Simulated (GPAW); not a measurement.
```xyz
2
Lattice="0.000 2.956 2.956 2.956 0.000 2.956 2.956 2.956 0.000" Properties=species:S:1:pos:R:3 pbc="T T T" subject="Optical response of CaSe" method="DFT, PBE, plane-wave PAW (GPAW data sets), scalar-relativistic, RPA, optical limit" program="GPAW 26.7.0" settings="response mesh 10×10×10, line width 0.15 eV, local field cutoff 50 eV, cutoff 500 eV, RPA kernel" cost="1 run, 9.1 s in all on 1 thread of Intel Xeon Platinum 8488C (Sapphire Rapids), shared host (the runs of this entry)" notes="The database entry behind the starting cell differs from later determinations by our own check (0.1 to 0.3 % short, probably kX units). Excitons and phonon-assisted transitions are missing; PBE gaps are as a rule too small, which pulls the onset down and ε∞ up. Distinct maxima of Im ε, read by a parabola through the highest points, lie at 4.59 eV (6.3), 5.17 eV (6.2), 5.52 eV (6.4) and 6.29 eV (6.2)." electronic_dielectric_constant_eps_infinity_mean_over_x_y_and_z_by_symmetry_where_fewer_were_run_rpa="5.15" main_peak_of_im_epsilon_first_axis="5.52 eV"
Se    2.956    2.956    2.956
Ca    0.000    0.000    0.000
```

[Machine, clock and banner lines and Python warnings are left out of the logs.]

[Logs are printed without paths, hosts, clocks, repeated set-up lines and the standing remarks that a program may print on its own settings, such as how far it seeks lower states.]

[Hosts, paths, dates, database ids (printed as entryN), source tags and the programs' standing remarks are cut or masked in the printed files.]
